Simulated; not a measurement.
Some values are withheld and marked by numbers in brackets.

## Phonon-limited resistivity of Bi2Pd (I4/mmm)

The structure is tetragonal, space group I4/mmm (No. 139). Conventional cell: a = 3.362 Å, b = 3.362 Å, c = 12.790 Å, α = 90.00°, β = 90.00°, γ = 90.00°. Nearest to Bi lie 4 Pd at 2.95 Å. Pd has 8 Bi at 2.95 Å nearest. Farther neighbours are not listed.

- method: DFT PBEsol, scalar-relativistic, plane waves, PAW; PAW set soft_1
- program: unnamed code
- settings of one run: cutoff 420 eV, 9×9×9 k-mesh, Methfessel-Paxton occupations, smearing width 0.2 eV, 16×16×16 scattering mesh, 3×3×3 q-mesh, PAW set soft 1
- cost: 4 runs, 42 min in all on 4 threads of Arm Neoverse V1, shared host (the runs of this entry)
- notes: The program’s warnings: eigensolver not converged and phonon interpolation lacks quadrupole term. The resistivity is not converged: the component that moves most changes by 10 % between the two finest meshes at 300 K. No spin–orbit coupling, which matters for Bi. In the run quoted no mode is imaginary at the wavevectors of the 3×3×3 mesh; wavevectors off that mesh are interpolated. Only scattering by harmonic phonons counts; impurities, grain boundaries and thermal expansion are left out.
- run: PBEsol, q 3×3×3, k 9×9×9, scattering 16×16×16
- coupling constant λ: [1]
- log mean phonon energy ħω_log: 6.07 meV
- states at the Fermi level: 0.637 states/eV/spin/cell
- resistivity at 300 K: 21.9, 21.9, 28.1 μΩ cm (xx, yy, zz)
- Drude plasma energy: 6.91, 6.91, 5.84 eV (xx, yy, zz)
- resistivity times mean free path: 10.9, 10.9, 13.4 × 10⁻¹⁶ Ω m² (xx, yy, zz)
- Hall coefficient at 300 K: -4.6, -4.6, -16 (field along x, y, z) × 10⁻¹¹ m³/C
- change between its two finest scattering meshes: λ 1 %, resistivity at 300 K 10 %
- time of that run: 41 min

Fill in the bracketed values.

[1] coupling constant λ (Bi2Pd (I4/mmm)): 0.840. On the last rung that gave a resistivity at the base settings (q 3×3×3, k 9×9×9, scattering 16×16×16), Bi2Pd (I4/mmm) has λ = 0.84 and a phonon-limited resistivity of 23.9 μΩ cm at 300 K.

[Hosts, paths, dates, database ids (printed as entryN), source tags and the programs' standing remarks are cut or masked in the printed files.]
